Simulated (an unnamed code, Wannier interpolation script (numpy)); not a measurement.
# MnGa: Hall response at cheaper and tighter settings, part 2 of 3

Aim: repeat the whole chain for MnGa with tighter settings, and see what each step buys.

unnamed code; PBE, plane waves, spinors with spin–orbit coupling; Wannier interpolation.

So far. Step 5 (SCF on spinors, the unnamed code): The run ends ferromagnetic, in the typed pattern. Step 5 (SCF on spinors, the unnamed code): Against the run before, the free energy moves by -301 meV an atom.

## 6. Overlaps and projections

Level of this step: PBE plane-wave DFT on spinors with spin-orbit coupling, norm-conserving fully relativistic potentials; Wannier functions (unnamed code).

The Wannier step is made anew for this run.

Trial orbitals: Mn 4s, Mn 4p, Mn 3d, Ga 4s and Ga 4p (26 spinor functions). The windows are counted from the Fermi energy of the run before: outer to 44.0 eV above it, frozen to 3.0 eV.

The input, input.yaml:

```yaml
crystal:
  lattice:
    - [2.7474042958, 0.0, 0.0]
    - [-1.3737021479, 2.3793219146, 0.0]
    - [0.0, 0.0, 4.118838]
  atoms:
    - { symbol: Mn, position: [0.0, 0.0, 0.0], spin: 3.5, spin_axis: [0.0, 0.0, 1.0] }
    - { symbol: Ga, position: [0.33333333, 0.66666667, 0.5] }
kpoints:
  mp_grid: { grid: [9, 9, 5] }
scf:
  occupations: { method: fermi_dirac, width: 0.05 }
  n_extra_bands: 18
  max_iter: 120
hamiltonian:
  xc: pbe
  pseudopotentials: { kind: nc_fr }
magnetization:
  noncollinear: true
  spin_orbit: true
basis:
  ecutwfc: 1040.0
checkpoint:
  read: ck
  post_process_only: true
output:
  wannier:
    kmesh: [6, 6, 4]
    projections:
      - { species: Mn, l: s, shell: 4 }
      - { species: Mn, l: p, shell: 4 }
      - { species: Mn, l: d, shell: 3 }
      - { species: Ga, l: s, shell: 4 }
      - { species: Ga, l: p, shell: 4 }
    seedname: w
    disentanglement:
      window: [4.47, 59.87]
      frozen_window: [4.47, 18.91]
      conv_tol: 1.0e-07
      mix: 1.0
    minimise: true
    conv_tol: 1.0e-05
    max_iter: 1500
    write_tb: true
    ahc: { kmesh: [18, 18, 12], sigma_tolerance_s_per_cm: 25.0 }
```

On the command line:

```
$ dft run input.yaml --threads 2 --pin off --max-ram 5120MiB --backend cpu --events-out ev --progress --plain --runs-dir out
```

Numbers of over 12 decimals in the logs are rounded to 6 here.

The program printed:

```text
[...]
Mn: the file doesn't list 4p, so it is added from the neutral free atom
[...]
Crystal: 2 atoms, lattice volume = 26.925 Å³
Basis set: ecut = 1040 eV, 2031 PW (Γ)
Bands: 46, of which v1, the nominal top of the filled ones, is band 28 counted from 1 (27 counted from 0)
Symmetry: 6 space group operations + 6 with time reversal
[...]
k-points: 57 of 405 (time reversal used)
[...]
k-point 0: bands = [... 24 lower, 14.3642, 14.4545, 15.0774, 15.1264, 16.3390, 16.4210, 17.7582, 17.8094, ... 14 higher]
  k-point 1: bands = [... 24 lower, 14.4697, 14.8690, 15.0665, 15.1067, 16.3600, 16.4428, 17.7291, 17.7783, ... 14 higher]
  k-point 2: bands = [... 24 lower, 14.4936, 15.0170, 15.0765, 15.2381, 16.3927, 16.4770, 17.6822, 17.7306, ... 14 higher]
  k-point 56: bands = [... 24 lower, 14.1792, 14.3977, 14.5772, 15.4535, 15.7488, 17.0473, 17.6042, 17.6603, ... 14 higher]
[...]
[key lines of the parts left out:]
Magnetization: |M| = 2.1002 μB,  M = (-0.0000, -0.0000, +2.1002) μB
Free energy (F): -5044.009182 eV
Fermi energy:    15.911889 eV
```

It took 2.5 min on 2 threads of Arm Neoverse V2, shared host; peak memory 1.4 GiB; 5 min of CPU time.

Numbers from this step:

| Property | Result |
| --- | --- |
| gauge-invariant spread | 18.71 Å² |
| total spread | 23.92 Å² |
| line searches of the spread | 66 |
| subspace iterations | 370 |
| mean miss of frozen states between mesh points | 0.01367 eV |

The run warns that some states missed the solver's threshold; the test on the path below shows whether that reached the model.

## 7. Sums over the zone

The script again builds its own model from the overlaps and sums it.

The input, berry.in:

```
seed = w
model = projections
fermi_energy = 15.91189
temperature = 100
threads = 2
electrons = 10
moments = -0.000 0.000 2.081  -0.000 0.000 -0.051
meshes = 24 24 16  48 48 32  72 72 48
reduce_mesh = true
outer_window = 4.47 59.00
frozen_window = 4.47 18.91
subspace_iterations = 15
spread_steps = 150
start = atomic
broadening = 0.05
plane = -0.5 -0.5 -0.0  1 0 0  0 1 0
plane_points = 61
node_window = 0.2
node_mesh = 14
tight_binding_limit = true
bands_file = bands.tsv
path = 0 0 0  0.5 -0 0  0.33333333 0.33333333 0  0 0 0  0 0 0.5  0.5 -0 0.5
check_window = 1.5
```

On the command line:

```
$ python berry.py berry.in
```

The program printed:

```text
Wannier interpolation of Berry-phase quantities

 bands 84, functions 26, k-points 144 (6 6 4), neighbours 8
 states in the outer window: 48 to 65; frozen: 13 to 16
 subspace: Omega_I = 18.7960 A^2 after 15 iterations; least singular value of the projections 1.03e-01; spread descent 150 steps; share on the trial orbitals 0.9878
 total spread 25.0409 A^2
   n      centre (A)                     spread (A^2)
   1    0.3700    0.4965    0.2524     1.0170
   2   -0.3066    0.4532   -0.2615     1.0005
   3    0.0288    0.2925   -0.5237     0.9803
   4   -0.0859    0.3450    0.5013     0.9864
   5   -0.6005    0.2366    0.1383     1.0780
   6    0.6162    0.2933   -0.1629     1.0119
[...]
sums are averaged over 12 operations of the point group (6 with time reversal)
 Fermi level of the model for 10 electrons at 100 K: 15.9283 eV (+16 meV from the typed one)

 bands on the path within 1.5 eV of the Fermi level: miss against the run's own, r.m.s. 12.9 meV, largest 126 meV (826 levels)
 model ready after 21 s

 anomalous Hall conductivity at the Fermi level (S/cm)
   mesh            T = 0: yz          zx          xy    |  T: yz          zx          xy       seconds   points summed
   24   24   16          0.0         0.0      -322.3  |         0.0         0.0      -325.2       5.1      9216
   48   48   32          0.0         0.0      -227.5  |         0.0         0.0      -238.2       6.1     10800
   72   72   48          0.0         0.0      -255.5  |         0.0         0.0      -263.1      17.2     31248
 mesh 24 24 16: spin Hall z:xy x:yz y:zx     -16.9      25.5     200.8; orbital    2733.1    1394.2    2077.1; Nernst   0.000   0.000   0.028
 mesh 48 48 32: spin Hall z:xy x:yz y:zx     -27.9      14.2      95.7; orbital    2857.3    1322.1    2098.7; Nernst   0.000   0.000  -0.079
 mesh 72 72 48: spin Hall z:xy x:yz y:zx     -36.5      -0.1      13.8; orbital    2757.4    1339.6    2062.8; Nernst   0.000   0.000   0.210
 without the off-diagonal position elements, mesh 48 48 32, at T:         0.0         0.0      -246.1
 largest part removed by the averaging on the shifted mesh 24 24 16 (noise of model and mesh): ahc 22, shc 87, ohc 55

 at the Fermi level, T = 100 K: states below 9.996, density of states 2.181 /eV a cell
 anomalous Nernst conductivity yz zx xy (A/(m K)):     0.000     0.000     0.210
 plasma energies xx yy zz (eV):    4.349    4.349    5.769
 spin moment of the model (muB):    0.000    0.000    2.134
 orbital moment about the atoms (muB):   0.0000   0.0000   0.0226
 spin Hall conductivity ((hbar/e) S/cm); rows current, columns field
   x         0.0        0.0        0.0
             0.0        0.0       -0.1
             0.0      -13.8        0.0
   y         0.0        0.0        0.1
             0.0        0.0        0.0
            13.8        0.0        0.0
   z         0.0      -36.5        0.0
            36.5        0.0        0.0
             0.0        0.0        0.0
 orbital (atom-centred) Hall conductivity ((hbar/e) S/cm); rows current, columns field
   x         0.0        0.0        0.0
             0.0        0.0     1339.6
             0.0    -2062.8        0.0
   y         0.0        0.0    -1339.6
             0.0        0.0        0.0
          2062.8        0.0        0.0
   z         0.0     2757.4        0.0
         -2757.4        0.0        0.0
             0.0        0.0        0.0
[...]
curvature map on 61 x 61 points: largest |Omega| x y z (A^2)        0.6        0.4       15.4

 touching points of neighbouring bands within 0.2 eV: 19 found (5 s; the search isn't exhaustive)
    k (fractional)              lower band  E-EF (eV)  Chern number
  -0.2795  -0.2831   0.1404       10       0.144 line or unresolved
  -0.4339  -0.2823   0.1317       10       0.140 line or unresolved
  -0.2848  -0.4366   0.1361       10       0.147 line or unresolved
  -0.2841  -0.2801  -0.1357       10       0.136 line or unresolved
   0.2436  -0.4894  -0.2784       10       0.010 line or unresolved
   0.2448   0.2442  -0.2779       10       0.010 line or unresolved
   0.0047  -0.3849  -0.2805       10      -0.070 line or unresolved
  -0.4902   0.2454  -0.2804       10      -0.002 line or unresolved
  -0.2809  -0.4378  -0.1403       10       0.146 line or unresolved
   0.2443  -0.4888   0.2777       10       0.012 line or unresolved
  -0.4264  -0.2856  -0.1257       10       0.137 line or unresolved
  -0.3615   0.0015  -0.2838       10      -0.159 line or unresolved
   0.2447   0.2441   0.2794       10       0.007 line or unresolved
  -0.4904   0.2437   0.2823       10      -0.010 line or unresolved
   0.3701   0.0053  -0.2824       10      -0.109 line or unresolved
   0.0027   0.3574  -0.2835       10      -0.166       +1
   0.2002   0.2009   0.4762       10       0.146       -1
  -0.3665   0.3628  -0.2830       10      -0.140 line or unresolved
   0.4935   0.4807  -0.2429       10       0.193 line or unresolved

 done after 62 s
```

It took 62 s on 2 threads; peak memory 0.65 GiB.

The model follows the run's bands within 1.5 eV of the Fermi energy to 13 meV r.m.s. and 126 meV at worst, inside the 50 and 400 meV that were set as limits.

On the meshes from coarse to fine the Hall conductivity along the spin axis at 100 K reads -325, -238 and -263 S/cm. The last step changes it by about 9 %.

On the meshes from coarse to fine the spin Hall component z:xy at 100 K reads -17, -28 and -36 (hbar/e) S/cm. The last step changes it by about 24 %, so the sum is not converged.

## 8. SCF on spinors, the unnamed code

The chain is run anew with the cutoff, the self-consistent mesh, the Wannier mesh and the top of the frozen window raised together, so their effects aren't told apart.

Starting order: parallel moments, majority spin along (0.00, 0.00, 1.00).

input.yaml, the sections that differ from step 6:

```yaml
kpoints:
  mp_grid: { grid: [11, 11, 7] }
  band_path:
    path:
      - [0.0, 0.0, 0.0]
      - [0.5, 0.0, 0.0]
      - [0.3333333333, 0.3333333333, 0.0]
      - [0.0, 0.0, 0.0]
      - [0.0, 0.0, 0.5]
      - [0.5, 0.0, 0.5]
    npoints: 15
basis:
  ecutwfc: 1310.0
output:
  write_bands: true
  eigenvalues: true
checkpoint:
  write: ck
# crystal, scf, hamiltonian, magnetization: as in step 6
```

On the command line:

```
$ dft run input.yaml --threads 2 --pin off --max-ram 5120MiB --backend cpu --events-out ev --progress --plain --runs-dir out
```

The program printed:

```text
[...]
Crystal: 2 atoms, lattice volume = 26.925 Å³
Basis set: ecut = 1310 eV, 2875 PW (Γ)
Bands: 46, of which v1, the nominal top of the filled ones, is band 28 counted from 1 (27 counted from 0)
Symmetry: 6 space group operations + 6 with time reversal
[...]
k-points: 104 of 847 (time reversal used)
Projection manifold: j_resolved (fully-relativistic pseudo-atomic orbitals)
[...]
k-point 0: bands = [... 24 lower, 14.3046, 14.3950, 15.0270, 15.0763, 16.4912, 16.5730, 17.8513, 17.9027, ... 14 higher]
  k-point 1: bands = [... 24 lower, 14.4031, 14.7143, 15.0217, 15.0669, 16.5029, 16.5852, 17.8372, 17.8869, ... 14 higher]
  k-point 2: bands = [... 24 lower, 14.4226, 14.9863, 15.0452, 15.1961, 16.5301, 16.6134, 17.8025, 17.8512, ... 14 higher]
  k-point 103: bands = [... 24 lower, 14.3181, 14.4004, 15.1333, 15.3742, 15.5144, 16.9750, 17.3832, 18.4866, ... 14 higher]
[key lines of the parts left out:]
SCF converged after 16 iterations
Magnetization: |M| = 2.3032 μB,  M = (-0.0000, +0.0000, +2.3032) μB
Free energy (F): -5044.098242 eV
Fermi energy:    15.912423 eV
```

Run time: 2 min. Hardware: 2 threads; peak memory 1 GiB.

Read from the output:

```
Fermi energy  : 15.91 eV
magnetization : 2.303 μB
```

The run ends ferromagnetic, in the typed pattern.

Against the run before, the free energy moves by -45 meV an atom.

## 9. Wannier functions

The Wannier step is made anew for this run.

Trial orbitals: Mn 4s, Mn 4p, Mn 3d, Ga 4s and Ga 4p (26 spinor functions). The windows are counted from the Fermi energy of the run before: outer to 44.0 eV above it, frozen to 4.0 eV.

input.yaml, the sections that differ from step 8:

```yaml
kpoints:
  mp_grid: { grid: [11, 11, 7] }
checkpoint:
  read: ck
  post_process_only: true
output:
  wannier:
    kmesh: [7, 7, 4]
    projections:
      - { species: Mn, l: s, shell: 4 }
      - { species: Mn, l: p, shell: 4 }
      - { species: Mn, l: d, shell: 3 }
      - { species: Ga, l: s, shell: 4 }
      - { species: Ga, l: p, shell: 4 }
    seedname: w
    disentanglement:
      window: [4.48, 59.87]
      frozen_window: [4.48, 19.91]
      conv_tol: 1.0e-07
      mix: 0.5
    minimise: true
    conv_tol: 1.0e-05
    max_iter: 1500
    write_tb: true
    ahc: { kmesh: [21, 21, 12], sigma_tolerance_s_per_cm: 50.0 }
# crystal, scf, hamiltonian, magnetization, basis: as in step 8
```

The program printed:

```text
Mn: the file doesn't list 4p, so it is added from the neutral free atom
[...]
Crystal: 2 atoms, lattice volume = 26.925 Å³
Basis set: ecut = 1310 eV, 2875 PW (Γ)
Bands: 46, of which v1, the nominal top of the filled ones, is band 28 counted from 1 (27 counted from 0)
Symmetry: 6 space group operations + 6 with time reversal
[...]
k-points: 104 of 847 (time reversal used)
[...]
k-point 0: bands = [... 24 lower, 14.3046, 14.3950, 15.0270, 15.0763, 16.4912, 16.5730, 17.8513, 17.9027, ... 14 higher]
  k-point 1: bands = [... 24 lower, 14.4031, 14.7143, 15.0217, 15.0669, 16.5029, 16.5852, 17.8372, 17.8869, ... 14 higher]
  k-point 2: bands = [... 24 lower, 14.4226, 14.9863, 15.0452, 15.1961, 16.5301, 16.6134, 17.8025, 17.8512, ... 14 higher]
  k-point 103: bands = [... 24 lower, 14.3181, 14.4004, 15.1333, 15.3742, 15.5144, 16.9750, 17.3832, 18.4866, ... 14 higher]
[...]
[key lines of the parts left out:]
Magnetization: |M| = 2.3032 μB,  M = (+0.0000, +0.0000, +2.3032) μB
Free energy (F): -5044.098242 eV
Fermi energy:    15.912423 eV
```

The job ended after 4 min (2 threads; peak memory 2.4 GiB; 7.8 min of CPU time).

Read from the output:

```
gauge-invariant spread                         : 19.50 Å²
total spread                                   : 25.05 Å²
line searches of the spread                    : 96
subspace iterations                            : 335
mean miss of frozen states between mesh points : 0.01270 eV
```

The run warns that some states missed the solver's threshold; the test on the path below shows whether that reached the model.

## 10. Interpolation on dense meshes

The script again builds its own model from the overlaps and sums it.

The input, berry.in:

```
seed = w
model = projections
fermi_energy = 15.91242
temperature = 100
threads = 2
electrons = 10
moments = 0.000 -0.000 2.265  0.000 0.000 -0.047
meshes = 21 21 12  49 49 28  77 77 44
reduce_mesh = true
outer_window = 4.48 59.00
frozen_window = 4.48 19.91
subspace_iterations = 15
spread_steps = 150
start = atomic
broadening = 0.1
plane = -0.5 -0.5 -0.0  1 0 0  0 1 0
plane_points = 61
node_window = 0.2
node_mesh = 14
tight_binding_limit = true
bands_file = bands.tsv
path = 0 0 0  0.5 -0 0  0.33333333 0.33333333 0  0 0 0  0 0 0.5  0.5 -0 0.5
check_window = 1.5
```

On the command line:

```
$ python berry.py berry.in
```

The program printed:

```text
Wannier interpolation of Berry-phase quantities

 bands 84, functions 26, k-points 196 (7 7 4), neighbours 8
 states in the outer window: 52 to 65; frozen: 14 to 17
 subspace: Omega_I = 19.4798 A^2 after 15 iterations; least singular value of the projections 1.01e-01; spread descent 150 steps; share on the trial orbitals 0.9894
 total spread 26.9040 A^2
   n      centre (A)                     spread (A^2)
   1    0.0936    0.4580    0.3642     1.1382
   2   -0.2928    0.4890    0.2119     1.1652
   3    0.0629    0.3830   -0.4918     1.0362
   4   -0.0672    0.2978   -0.4726     1.0125
   5   -0.2087    0.2368    0.0106     1.1575
   6    0.5519    0.3435    0.1151     1.0128
[...]
sums are averaged over 12 operations of the point group (6 with time reversal)
 Fermi level of the model for 10 electrons at 100 K: 15.9296 eV (+17 meV from the typed one)

 bands on the path within 1.5 eV of the Fermi level: miss against the run's own, r.m.s. 14.4 meV, largest 72 meV (774 levels)
 model ready after 27 s

 anomalous Hall conductivity at the Fermi level (S/cm)
   mesh            T = 0: yz          zx          xy    |  T: yz          zx          xy       seconds   points summed
   21   21   12          0.0         0.0      -274.3  |         0.0         0.0      -257.2       3.1      5292
   49   49   28          0.0         0.0      -321.6  |         0.0         0.0      -306.0       5.3      9408
   77   77   44          0.0         0.0      -275.8  |         0.0         0.0      -283.4      17.2     30576
 mesh 21 21 12: spin Hall z:xy x:yz y:zx     -27.1       2.1     -36.4; orbital    2458.6    1260.9    1854.1; Nernst   0.000   0.000  -0.022
 mesh 49 49 28: spin Hall z:xy x:yz y:zx     -18.3     -12.1      13.7; orbital    2607.5    1258.2    1918.5; Nernst   0.000   0.000   0.035
 mesh 77 77 44: spin Hall z:xy x:yz y:zx     -16.0       8.0      27.9; orbital    2660.7    1219.8    1924.6; Nernst   0.000   0.000   0.374
 without the off-diagonal position elements, mesh 49 49 28, at T:         0.0         0.0      -300.2
 largest part removed by the averaging on the shifted mesh 21 21 12 (noise of model and mesh): ahc 16, shc 71, ohc 139

 at the Fermi level, T = 100 K: states below 10.001, density of states 2.056 /eV a cell
 anomalous Nernst conductivity yz zx xy (A/(m K)):     0.000     0.000     0.374
 plasma energies xx yy zz (eV):    4.419    4.419    5.398
 spin moment of the model (muB):    0.000    0.000    2.277
 orbital moment about the atoms (muB):   0.0000   0.0000   0.0164
 spin Hall conductivity ((hbar/e) S/cm); rows current, columns field
   x         0.0        0.0        0.0
             0.0        0.0        8.0
             0.0      -27.9        0.0
   y         0.0        0.0       -8.0
             0.0        0.0        0.0
            27.9        0.0        0.0
   z         0.0      -16.0        0.0
            16.0        0.0        0.0
             0.0        0.0        0.0
 orbital (atom-centred) Hall conductivity ((hbar/e) S/cm); rows current, columns field
   x         0.0        0.0        0.0
             0.0        0.0     1219.8
             0.0    -1924.6        0.0
   y         0.0        0.0    -1219.8
             0.0        0.0        0.0
          1924.6        0.0        0.0
   z         0.0     2660.7        0.0
         -2660.7        0.0        0.0
             0.0        0.0        0.0
[...]
curvature map on 61 x 61 points: largest |Omega| x y z (A^2)        0.5        1.3       14.7

 touching points of neighbouring bands within 0.2 eV: 28 found (6 s; the search isn't exhaustive)
    k (fractional)              lower band  E-EF (eV)  Chern number
   0.3635  -0.1748  -0.3387       10      -0.139 line or unresolved
  -0.1934   0.3642   0.3378       10      -0.153 line or unresolved
  -0.3030  -0.3954   0.1071       10       0.137 line or unresolved
   0.3628  -0.1818   0.3341       10      -0.156 line or unresolved
  -0.4037  -0.2959  -0.1186       10       0.141 line or unresolved
   0.2510   0.2520   0.2973       10      -0.067 line or unresolved
  -0.1786   0.3601  -0.3328       10      -0.169 line or unresolved
   0.2513   0.2528  -0.3037       10      -0.102 line or unresolved
  -0.2911  -0.4176  -0.1396       10       0.158 line or unresolved
  -0.4019  -0.3026   0.1175       10       0.143 line or unresolved
  -0.1794  -0.1845  -0.3378       10      -0.141 line or unresolved
   0.1796   0.1807   0.3240       10      -0.172 line or unresolved
   0.0035   0.3745  -0.2763       10      -0.116 line or unresolved
  -0.1885  -0.4036   0.2446       10       0.189       +1
   0.0034  -0.3976  -0.2781       10      -0.086 line or unresolved
   0.3779   0.0036  -0.2780       10      -0.122 line or unresolved
  -0.4074  -0.1873   0.2466       10       0.189       +1
   0.2498   0.4972  -0.2958       10      -0.064 line or unresolved
  -0.4064  -0.1878  -0.2460       10       0.186       -1
   0.4950   0.2523  -0.2964       10      -0.065 line or unresolved
   0.4958   0.2521   0.2978       10      -0.067 line or unresolved
   0.2510   0.4967   0.3009       10      -0.091 line or unresolved
  -0.1885  -0.4068  -0.2448       10       0.189       -1
   0.1797   0.1779  -0.3210       10      -0.197 line or unresolved
  -0.2959  -0.2930   0.1350       10       0.155 line or unresolved
  -0.3015  -0.2993  -0.1116       10       0.142 line or unresolved
   0.4976   0.4781  -0.2476       10       0.121       -1
   0.3904  -0.3972  -0.2766       10      -0.074 line or unresolved

 done after 66 s
```

Elapsed: 66 s, on 2 threads; peak memory 0.86 GiB.

The model follows the run's bands within 1.5 eV of the Fermi energy to 14 meV r.m.s. and 72 meV at worst, inside the 50 and 400 meV that were set as limits.

On the meshes from coarse to fine the Hall conductivity along the spin axis at 100 K reads -257, -306 and -283 S/cm. The last step changes it by about 8 %.

On the meshes from coarse to fine the spin Hall component z:xy at 100 K reads -27, -18 and -16 (hbar/e) S/cm. The value is small, and the last step changes it by about 2.

(Part 2 of 3 ends here.)

[Logs and program files are shortened in this print: banners, set-up blocks, solver, clock and traceback lines can be left out without a mark of their own.]

[Logs are printed without paths, hosts, clocks, repeated set-up lines and the standing remarks that a program may print on its own settings, such as how far it seeks lower states.]

[Hosts, paths, dates, database ids (printed as entryN), source tags and the programs' standing remarks are cut or masked in the printed files.]

[Where a cell is said to come from a database of computed structures, the database is the Materials Project.]

[Lattice constants of own cells that a recipe calls measured were typed without a cited source.]
